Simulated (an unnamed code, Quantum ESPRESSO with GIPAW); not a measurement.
# From a shielding tensor to span, skew and asymmetry: 17O in AlPO4

A GIPAW calculation (PBEsol, plane-wave PAW, Quantum ESPRESSO with GIPAW in a patched development version; no macroscopic shape term) gives this shielding tensor, in ppm and Cartesian axes, for one O site of AlPO4 (atom 5; bridging Al-O-P, 180°; site symmetry m):

```
    171.46        0.00        0.00
      0.00      259.90       31.59
      0.00       30.40      181.18
```

The cell is the P6_3mc form of a database entry, atoms relaxed, static and at 0 K.

**Task.** Find the isotropic shielding, the principal values, span and skew, and the reduced anisotropy and asymmetry.

1. The isotropic value is a third of the trace: (171.46 + 259.90 + 181.18) / 3 = 204.2 ppm.

2. Line positions depend to first order on the symmetric part alone, (σ + σᵀ)/2. The antisymmetric part, at most 0.6 ppm here, drops out. Less the isotropic value, the symmetric part is

```
    -32.72        0.00        0.00
      0.00       55.72       30.99
      0.00       30.99      -23.00
```

3. For this traceless matrix D, let p = tr(D²)/6 = 1104 and q = det(D)/2 = 36683. With φ = arccos(q / p^(3/2)) / 3 = 0.51°, the eigenvalues are 2√p cos(φ + 120°·m): 66.5, -32.7 and -33.7. So σ11 = 170.4, σ22 = 171.5 and σ33 = 270.6 ppm.

4. Span Ω = σ33 − σ11 = 100.2 ppm. Skew κ = 3(σ_iso − σ22)/Ω = 0.98.

5. In the Haeberlen order, zz is the value farthest from σ_iso (270.6), yy the nearest (171.5). The reduced anisotropy is σ_zz − σ_iso = 66.5 ppm and η = (σ_yy − σ_xx)/(σ_zz − σ_iso) = 0.02.

6. From the shielding alone, a static powder pattern of a rigid site is 100.2 ppm wide, with its peak 99.2 ppm from the most shielded edge; the quadrupolar coupling of this nucleus reshapes it and can swamp it.

Measured cost of this study's runs, whether or not they are used above (PBEsol, AlPO4, 12 atoms, k-mesh 3×3×2, cutoff 55 Ry), all on 4 MPI ranks of Arm Neoverse V2, shared host:

| program | run | wall time |
| --- | --- | --- |
| Quantum ESPRESSO's pw.x | SCF | 79 s |
| Quantum ESPRESSO's gipaw.x | NMR shieldings | 5 min |

Each time is that of one step. Some steps read the files of earlier runs, which need not all be listed here.

[Banner, clock, file and message-heading lines were taken out of the pw.x and gipaw.x logs.]

[Logs are printed without paths, hosts, clocks, repeated set-up lines and the standing remarks that a program may print on its own settings, such as how far it seeks lower states.]

[Hosts, paths, dates, database ids (printed as entryN), source tags and the programs' standing remarks are cut or masked in the printed files.]

[This study's Quantum ESPRESSO runs used a patched development version (8.0dev).]
